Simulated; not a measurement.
## As2O3 (layers cut from the bulk crystal): band gap by G0W0 on PBE

Aim: the quasiparticle gap of As2O3 (layers cut from the bulk crystal), starting from PBE.

Main program and level: unnamed code; PBE, then G0W0 on it, plane waves, PAW.

## (1) Starting point

The cell holds 10 atoms: 4 As and 6 O. Its edges and angles: a = 8.013 Å, b = 4.572 Å, c = 31.500 Å, α = 90.0°, β = 90.0°, γ = 90.0°. It derives from As2O3. Vacuum lies along c.

The start is a generated structure, not a measured one. The Coulomb interaction is cut off across the vacuum.

## (2) Relaxation

The structure is relaxed first.

This step: DFT, PBE-D3(BJ), plane waves, PAW; PAW set soft_1.

File input.yaml:

```yaml
crystal:
  lattice:
    - [8.0131, 0.0, 0.0]
    - [0.0, 4.5717, 0.0]
    - [0.0, 0.0, 31.5]
  atoms:
    - { symbol: As, position: [0.94469923, 0.20874, 0.4655506874] }
    - { symbol: O, position: [0.1628657, 0.1494, 0.4670036618] }
    - { symbol: O, position: [0.87594698, 0.8592, 0.4816749966] }
    - { symbol: As, position: [0.52877194, 0.66798, 0.4854334587] }
    - { symbol: O, position: [0.47004098, 0.0419, 0.4889540137] }
    - { symbol: O, position: [0.34343288, 0.5419, 0.5110459863] }
    - { symbol: As, position: [0.28470192, 0.16798, 0.5145665413] }
    - { symbol: O, position: [0.93752687, 0.3592, 0.5183250034] }
    - { symbol: O, position: [0.65060816, 0.6494, 0.5329963382] }
    - { symbol: As, position: [0.86877462, 0.70874, 0.5344493126] }
  periodic: [true, true, false]
kpoints:
  mp_grid: { grid: [2, 6, 1] }
hamiltonian:
  xc: pbe
  dispersion: d3bj
  pseudopotentials: { kind: paw, paw: { folder: soft_1 } }
scf:
  occupations: { method: fermi_dirac, width: 0.02 }
relax:
  f_tol: 0.01
  max_steps: 100
  cell: {}
output:
  write_density: true
  write_potential: true
  elf: true
  volumetric_format: npy
```

Started as:

```bash
dft run input.yaml --threads 4 --pin off --max-ram 17510MiB --backend cpu --events-out ev --progress --plain --runs-dir out
```

Numbers of over 12 decimals in the logs are rounded to 6 here.

What it wrote:

```text
Engine: dft, aarch64-unknown-linux-gnu
Pseudopotentials: kind: paw
Pseudopotential: As, paw, valence charge 15, recommended cutoff 420 eV (normal), soft_1/As.paw
Pseudopotential: O, paw, valence charge 6, recommended cutoff 420 eV (normal), soft_1/O.paw
Functional definition: PBE
  parameter kappa = 0.804
  parameter beta = 0.066725
  exchange = pbe_x(kappa = kappa, mu = beta*pi^2/3)
  correlation = pbe_c(beta = beta)
Crystal: 10 atoms, lattice volume = 1153.955 Å³
Basis set: ecut = 420 eV, 22645 PW (Γ), exchange–correlation on 108×64×432 points (8 copies of the dense FFT grid, shifted against one another)
Bands: 58, of which v1, the nominal top of the filled ones, is band 48 counted from 1 (47 counted from 0)
Symmetry: 2 space group operations
Space group: P21 (ITA 4), of the structure as read, at distance tolerance 1.0e-4 Å
k-points: 8 of 12 (time reversal used)
Non-local potential: As, projectors of the file, l = 0: 2, l = 1: 2, l = 2: 3, l = 3: 1
Non-local potential: O, projectors of the file, l = 0: 2, l = 1: 2, l = 2: 1
PAW form: soft (Blöchl's): semilocal exchange-correlation on the pseudo side does not see the compensation charge
PAW one-centre angular grid: As, 590 points (default); XC on 64 Gauss nodes
PAW one-centre angular grid: O, 110 points (default); XC on 64 Gauss nodes
Initial density: superposition of atomic densities (neutral atoms: chi_scale 0, normalization atom)
Initial wavefunctions: pseudopotential atomic-orbital guess
Functional: x = pbe(κ = 0.804, μ = 0.219515), c = pbe(β = 0.066725)
SCF iter   1: F=—  HF=-22836.433018 eV  |F-HF|=—  |Δ(HF+E_count)|=         —  Δρ=5.55e-2  dr2=3.43e1  ethr=3.10e-3  ⟨swp⟩=9.8  Hψ=2092  notcnv=0
preconditioner: auto → Resta (q_TF=auto, 1.803 Å⁻¹)  ε∞=1.4  [insulator: Δε(μ)=5.205 eV  Ē_g=11.215 eV  σ=0.020 eV  W_gap=1.00  n_scr=128 (ndim 8)  ℏωp=7.3 eV  f_vac=0.824  D(μ)=0.00/eV (n_scr^D=0)  ε∞_Penn≈1.4  vacuum switching on, ρ_ref=9.1e-3 e/Å³]
SCF iter   2: F=—  HF=-22829.101898 eV  |F-HF|=—  |Δ(HF+E_count)|=    7.33e0  Δρ=3.45e-2  dr2=8.27e0  ethr=3.10e-3  ⟨swp⟩=4.1  Hψ=1056  notcnv=0  defer=35
SCF iter   3: F=—  HF=-22827.098987 eV  |F-HF|=—  |Δ(HF+E_count)|=    2.00e0  Δρ=8.51e-3  dr2=4.40e-1  ethr=3.10e-3  ⟨swp⟩=4.4  Hψ=944  notcnv=0  defer=26
SCF iter   4: F=—  HF=-22827.085034 eV  |F-HF|=—  |Δ(HF+E_count)|=   1.40e-2  Δρ=3.50e-3  dr2=1.39e-1  ethr=4.59e-4  ⟨swp⟩=4.8  Hψ=936  notcnv=0  defer=26
SCF iter   5: F=—  HF=-22827.058935 eV  |F-HF|=—  |Δ(HF+E_count)|=   2.61e-2  Δρ=1.20e-3  dr2=1.47e-2  ethr=1.45e-4  ⟨swp⟩=3.2  Hψ=821  notcnv=0  defer=25
SCF iter   6: F=—  HF=-22827.055984 eV  |F-HF|=—  |Δ(HF+E_count)|=   2.95e-3  Δρ=3.18e-4  dr2=5.99e-4  ethr=1.53e-5  ⟨swp⟩=2.4  Hψ=713  notcnv=0  defer=25
SCF iter   7: F=—  HF=-22827.056257 eV  |F-HF|=—  |Δ(HF+E_count)|=   2.73e-4  Δρ=2.77e-4  dr2=7.92e-4  ethr=6.24e-7  ⟨swp⟩=3.1  Hψ=913  notcnv=0  defer=25
SCF iter   8: F=—  HF=-22827.056107 eV  |F-HF|=—  |Δ(HF+E_count)|=   1.50e-4  Δρ=3.41e-5  dr2=1.24e-5  ethr=6.24e-7  ⟨swp⟩=2.1  Hψ=654  notcnv=0  defer=25
SCF iter   9: F=—  HF=-22827.056389 eV  |F-HF|=—  |Δ(HF+E_count)|=   2.82e-4  Δρ=1.32e-5  dr2=1.16e-6  ethr=1.29e-8  ⟨swp⟩=2.9  Hψ=900  notcnv=0  defer=25
SCF iter  10: F=-22827.056389 eV  HF=-22827.056389 eV  |F-HF|=8.00e-8  |Δ(HF+E_count)|=   3.82e-7  Δρ=3.29e-6  dr2=5.69e-8  ethr=1.04e-10  ⟨swp⟩=10.9  Hψ=4017  notcnv=0
SCF 1 converged in 10 iterations: F = -22827.056389 eV  dr2 = 5.69e-8
  greatest PAW one-centre occupation: 1.000 electrons in one spin orbital (limit 2), on the As atom at site 9 (counted from 0), in its partial waves of l = 2
relax step   1: F+E_penalty+E_count = -22827.05638898 eV  Δ(F+E_penalty+E_count) = +0.000e0 eV  max|allowed force component| = 1.147e0 eV/Å  Δτ_max = 0.0000 Å  P = +2.921 N/m  Ω = 1153.955 Å³  fix = [c, alpha, beta]  reactions: c +0.000 N/m; beta +0.000 N/m/rad  (10 SCF iters, dr2 threshold 1.00e-7 eV, accepted)
[... from here on, the SCF cycles and remarks between the steps are left out ...]
relax step   2: F+E_penalty+E_count = -22827.19673375 eV  Δ(F+E_penalty+E_count) = -1.403e-1 eV  max|allowed force component| = 5.455e-1 eV/Å  Δτ_max = 0.0409 Å  P = +1.498 N/m  Ω = 1178.450 Å³  energy of the carried Pulay correction = -6.223e-3 eV  fix = [c, alpha, beta]  reactions: c +0.000 N/m; beta +0.000 N/m/rad  (7 SCF iters, dr2 threshold 1.00e-6 eV, accepted)
relax step   3: F+E_penalty+E_count = -22827.24850089 eV  Δ(F+E_penalty+E_count) = -5.177e-2 eV  max|allowed force component| = 8.187e-2 eV/Å  Δτ_max = 0.0339 Å  P = -0.042 N/m  Ω = 1198.546 Å³  energy of the carried Pulay correction = -1.123e-2 eV  fix = [c, alpha, beta]  reactions: c -0.000 N/m; beta -0.000 N/m/rad  (7 SCF iters, dr2 threshold 1.00e-6 eV, accepted)
relax step   4: F+E_penalty+E_count = -22827.25391285 eV  Δ(F+E_penalty+E_count) = -5.412e-3 eV  max|allowed force component| = 5.273e-2 eV/Å  Δτ_max = 0.0242 Å  P = +0.032 N/m  Ω = 1189.767 Å³  energy of the carried Pulay correction = -9.055e-3 eV  fix = [c, alpha, beta]  reactions: c -0.000 N/m; beta -0.000 N/m/rad  (6 SCF iters, dr2 threshold 4.19e-7 eV, accepted)
relax step   5: F+E_penalty+E_count = -22827.25463984 eV  Δ(F+E_penalty+E_count) = -7.270e-4 eV  max|allowed force component| = 1.187e-2 eV/Å  Δτ_max = 0.0084 Å  P = +0.005 N/m  Ω = 1190.458 Å³  energy of the carried Pulay correction = -9.227e-3 eV  fix = [c, alpha, beta]  reactions: c -0.000 N/m; beta -0.000 N/m/rad  (7 SCF iters, dr2 threshold 1.74e-7 eV, accepted)
relax step   6: F+E_penalty+E_count = -22827.25458160 eV  Δ(F+E_penalty+E_count) = +5.824e-5 eV  max|allowed force component| = 1.625e-3 eV/Å  Δτ_max = 0.0028 Å  P = +0.002 N/m  Ω = 1190.825 Å³  energy of the carried Pulay correction = -9.318e-3 eV  fix = [c, alpha, beta]  reactions: c +0.000 N/m; beta +0.000 N/m/rad  (6 SCF iters, dr2 threshold 8.81e-9 eV, accepted)
relax step   7: F+E_penalty+E_count = -22827.26611224 eV  Δ(F+E_penalty+E_count) = -1.153e-2 eV  max|allowed force component| = 1.933e-3 eV/Å  Δτ_max = 0.0000 Å  P = +0.061 N/m  Ω = 1190.825 Å³  fix = [c, alpha, beta]  reactions: c +0.000 N/m; beta +0.000 N/m/rad  stress off target by 6.93e-2 N/m on what of the cell is left free  SCF on the basis re-selected at this cell (its energy is not comparable with the rows above)  (7 SCF iters)
relax step   8: F+E_penalty+E_count = -22827.26490850 eV  Δ(F+E_penalty+E_count) = +1.204e-3 eV  max|allowed force component| = 1.591e-2 eV/Å  Δτ_max = 0.0089 Å  P = +0.007 N/m  Ω = 1197.141 Å³  energy of the carried Pulay correction = -1.538e-3 eV  fix = [c, alpha, beta]  reactions: c +0.000 N/m; beta +0.000 N/m/rad  (8 SCF iters, dr2 threshold 8.10e-9 eV, accepted)
relax step   9: F+E_penalty+E_count = -22827.26511396 eV  Δ(F+E_penalty+E_count) = -2.055e-4 eV  max|allowed force component| = 8.366e-3 eV/Å  Δτ_max = 0.0029 Å  P = -0.008 N/m  Ω = 1196.462 Å³  energy of the carried Pulay correction = -1.368e-3 eV  fix = [c, alpha, beta]  reactions: c -0.000 N/m; beta -0.000 N/m/rad  (7 SCF iters, dr2 threshold 1.58e-8 eV, accepted)
relax step  10: F+E_penalty+E_count = -22827.26634687 eV  Δ(F+E_penalty+E_count) = -1.233e-3 eV  max|allowed force component| = 8.397e-3 eV/Å  Δτ_max = 0.0000 Å  P = -0.005 N/m  Ω = 1196.462 Å³  fix = [c, alpha, beta]  reactions: c -0.000 N/m; beta -0.000 N/m/rad  stress off target by 6.51e-3 N/m on what of the cell is left free  SCF on the basis re-selected at this cell (its energy is not comparable with the rows above)  (8 SCF iters)
basis re-selected at this cell: Δ(F+E_penalty+E_count) = -1.233e-3 eV, ΔP = +0.003 N/m vs the last step (what re-selecting the basis moved, of the pressure what is left beyond the Pulay correction that the steps carried, after the strain that the cell walked since its last selection, with what the two solves' SCF thresholds leave and, on support functions, any second-order correction that the steps lacked; it is no m [...]
WARN: The output density's exchange-correlation potential varies sharply where the density is thin. Do not read a vacuum level from v_tot or v_xc, or from such a field of the output density. On a cell that repeats whose density bears no net charge and no dipole along the vacuum's axis use v_es (v_loc + v_h of the components); under efield.dipole_correction with no amplitude use v_es + v_field, which holds any externa [...]
SCF converged after 8 iterations
an eigenvalue changed by more than its tolerance at an iteration that met the thresholds in force, so the SCF went on 2 times, its first undamped step at iteration 7: the last check found none over its tolerance
Free energy (F): -22827.266347 eV
Harris-Foulkes:  -22827.266347 eV  (|F-HF|=3.57e-10)
Internal energy: -22827.266347 eV  (E = F + TS)
E sigma→0 (E₀):  -22827.266347 eV
Fermi energy:    -4.205918 eV
--- Per-component energies (eV) ---
  E_band       = -2406.729925
  E_kinetic    = 1391.653637
  E_local      = -162072.955183  (includes V_loc(G=0)·N_el)
  E_nonlocal   = -1250.023351
  E_hartree    = 80537.628116
  E_xc         = -705.292438
  E_vxc        = -834.952681  (∫ρ·V_xc dr)
  E_paw        = -9033.892816  (= ΣΔE_a)
  E_vpaw       = -715.713098  (= ΣTr[D̂ρ^β])
  E_aug_tail   = 0.004538  (compensation charges beyond the density's cutoff)
  E_ewald      = 68306.580518
  E_disp       = -0.969368  (pairwise vdW)
  E_smearing   = -0.000000  (= −TS)
  E_closure    = -0.000000  (closes the sum)
  Σ components = -22827.266347   (vs F -22827.266347, Δ=0.00e0)
--- Forces (eV/Å), atoms counted from 1 ---
  atom   1  As     0.00755175    -0.00517354     0.00839735
  atom   2  O     -0.00406315     0.00097779    -0.00273565
  atom   3  O      0.00214410     0.00359423     0.00053975
  atom   4  As     0.00038247     0.00058002     0.00173304
  atom   5  O     -0.00016069     0.00002219     0.00047224
  atom   6  O      0.00016069     0.00002219    -0.00047224
  atom   7  As    -0.00038247     0.00058002    -0.00173304
  atom   8  O     -0.00214410     0.00359423    -0.00053975
  atom   9  O      0.00406315     0.00097779     0.00273565
  atom  10  As    -0.00755175    -0.00517354    -0.00839735
  max |Σ_I F_I| component: 1.40e-6 eV/Å
--- 2D stress c σ (N/m, compression-positive) ---
       -0.006506      -0.000000      -0.000000
       -0.000000      -0.002628       0.000000
       -0.000000       0.000000      -0.000000
  P = ½ c Tr σ = -0.0046 N/m
--- Band table (eV; the first three rows and the last of 8) ---
  k-point 0: bands = [... 44 lower, -7.4168, -7.0293, -6.8969, -6.1893, -2.1115, -1.8091 (-1.8091°), -1.6237 (-1.6237°), -1.1087 (-1.1087°), ... 6 higher]
  k-point 1: bands = [... 44 lower, -7.3652, -7.0715, -7.0044, -6.3250, -1.9930, -1.8132, -1.4455 (-1.4455°), -1.3928 (-1.3928°), ... 6 higher]
  k-point 2: bands = [... 44 lower, -7.4061, -7.3833, -6.8851, -6.5970, -1.9612, -1.7608, -1.6281, -1.3221, ... 6 higher]
  k-point 7: bands = [... 44 lower, -7.3175, -7.3175, -6.7872, -6.7872, -1.9958, -1.9958, -1.6363, -1.6363, ... 6 higher]
  ° read free of the cell's end (the report's vacuum.weakly_bound_levels)
--- Relaxed structure (8 steps of the walk, 8 accepted, 2 SCFs on fresh bases) ---
  F+E_penalty+E_count = -22827.26634687 eV   max|allowed force component| = 8.397e-3 eV/Å   (the final SCF, on the basis selected at the relaxed cell)
  cell:  # Å, volume = 1196.4625 Å³
    - [8.198062, 0, 0]
    - [0, 4.633160, 0]
    - [0, 0, 31.5]
  atoms:
    - { symbol: As, position: [0.948859, 0.211672, 0.465593] }
    - { symbol: O, position: [0.164833, 0.151671, 0.465937] }
    - { symbol: O, position: [0.876744, 0.854300, 0.480123] }
    - { symbol: As, position: [0.526921, 0.665445, 0.485215] }
    - { symbol: O, position: [0.471371, 0.044132, 0.488290] }
    - { symbol: O, position: [0.342102, 0.544132, 0.511710] }
    - { symbol: As, position: [0.286553, 0.165445, 0.514785] }
    - { symbol: O, position: [0.936730, 0.354300, 0.519877] }
    - { symbol: O, position: [0.648641, 0.651671, 0.534063] }
    - { symbol: As, position: [0.864615, 0.711672, 0.534407] }
```

Wall time 2.2 min (4 threads of Arm Neoverse V1, shared host); peak memory 1.9 GiB.

Relaxation path:

| step | energy less that of the first step (eV) | largest force component (eV/Å) | volume (Å³) |
| --- | --- | --- | --- |
| 1 | 0.0000 | 1.1472 | 1153.95 |
| 2 | -0.1403 | 0.5455 | 1178.45 |
| 3 | -0.1921 | 0.0819 | 1198.55 |
| 4 | -0.1975 | 0.0527 | 1189.77 |
| 5 | -0.1983 | 0.0119 | 1190.46 |
| 6 | -0.1982 | 0.0016 | 1190.82 |
| 7* | -0.2097 | 0.0019 | 1190.82 |
| 8 | -0.2085 | 0.0159 | 1197.14 |
| 9 | -0.2087 | 0.0084 | 1196.46 |
| 10* | -0.2100 | 0.0084 | 1196.46 |

Relaxation steps marked * repeat the geometry before them on a plane-wave basis chosen anew for their cell, so energy and pressure can jump there.

The run keeps the 2 symmetry operations that it works with, so distortions that break them were not tested.

| cell as run | before | after | change |
| --- | --- | --- | --- |
| a (Å) | 8.013 | 8.198 | +2.3 % |
| b (Å) | 4.572 | 4.633 | +1.3 % |

The atoms that moved most (Å, along periodic axes as changes of fractional coordinates times the final cell, across vacuum about the mean position):

| atom | dx | dy | dz | length |
| --- | --- | --- | --- | --- |
| O3 | 0.007 | -0.023 | -0.049 | 0.054 |
| O8 | -0.007 | -0.023 | 0.049 | 0.054 |
| O9 | -0.016 | 0.011 | 0.034 | 0.039 |
| O2 | 0.016 | 0.011 | -0.034 | 0.039 |
| As1 | 0.034 | 0.014 | 0.001 | 0.037 |
| As10 | -0.034 | 0.014 | -0.001 | 0.037 |
| O6 | -0.011 | 0.010 | 0.021 | 0.026 |
| O5 | 0.011 | 0.010 | -0.021 | 0.026 |

Final coordinates:

```cif
data_structure
_symmetry_space_group_name_H-M 'P 1'
_symmetry_Int_Tables_number 1
_cell_length_a 8.1981
_cell_length_b 4.6332
_cell_length_c 31.5000
_cell_angle_alpha 90.000
_cell_angle_beta 90.000
_cell_angle_gamma 90.000
_cell_volume 1196.46
loop_
_atom_site_label
_atom_site_type_symbol
_atom_site_fract_x
_atom_site_fract_y
_atom_site_fract_z
_atom_site_occupancy
As1 As 0.94886 0.21167 0.46559 1
O2 O 0.16483 0.15167 0.46594 1
O3 O 0.87674 0.85430 0.48012 1
As4 As 0.52692 0.66544 0.48522 1
O5 O 0.47137 0.04413 0.48829 1
O6 O 0.34210 0.54413 0.51171 1
As7 As 0.28655 0.16544 0.51478 1
O8 O 0.93673 0.35430 0.51988 1
O9 O 0.64864 0.65167 0.53406 1
As10 As 0.86462 0.71167 0.53441 1
```

The program's warnings for this run: xc potential rough in thin density.

[end of part 1 of 2]

[Paths, hosts, dates, memory and timing lines, banners, echoed tables and standing remarks are left out of the program output.]

[Logs are printed without paths, hosts, clocks, repeated set-up lines and the standing remarks that a program may print on its own settings, such as how far it seeks lower states.]

[Runs of the session that timed out or met a known fault of the program may be left out.]

[Cells called generated may have been cut or substituted from an entry of the Crystallography Open Database or the Materials Project.]

[Hosts, paths, dates, database ids (printed as entryN), source tags and the programs' standing remarks are cut or masked in the printed files.]
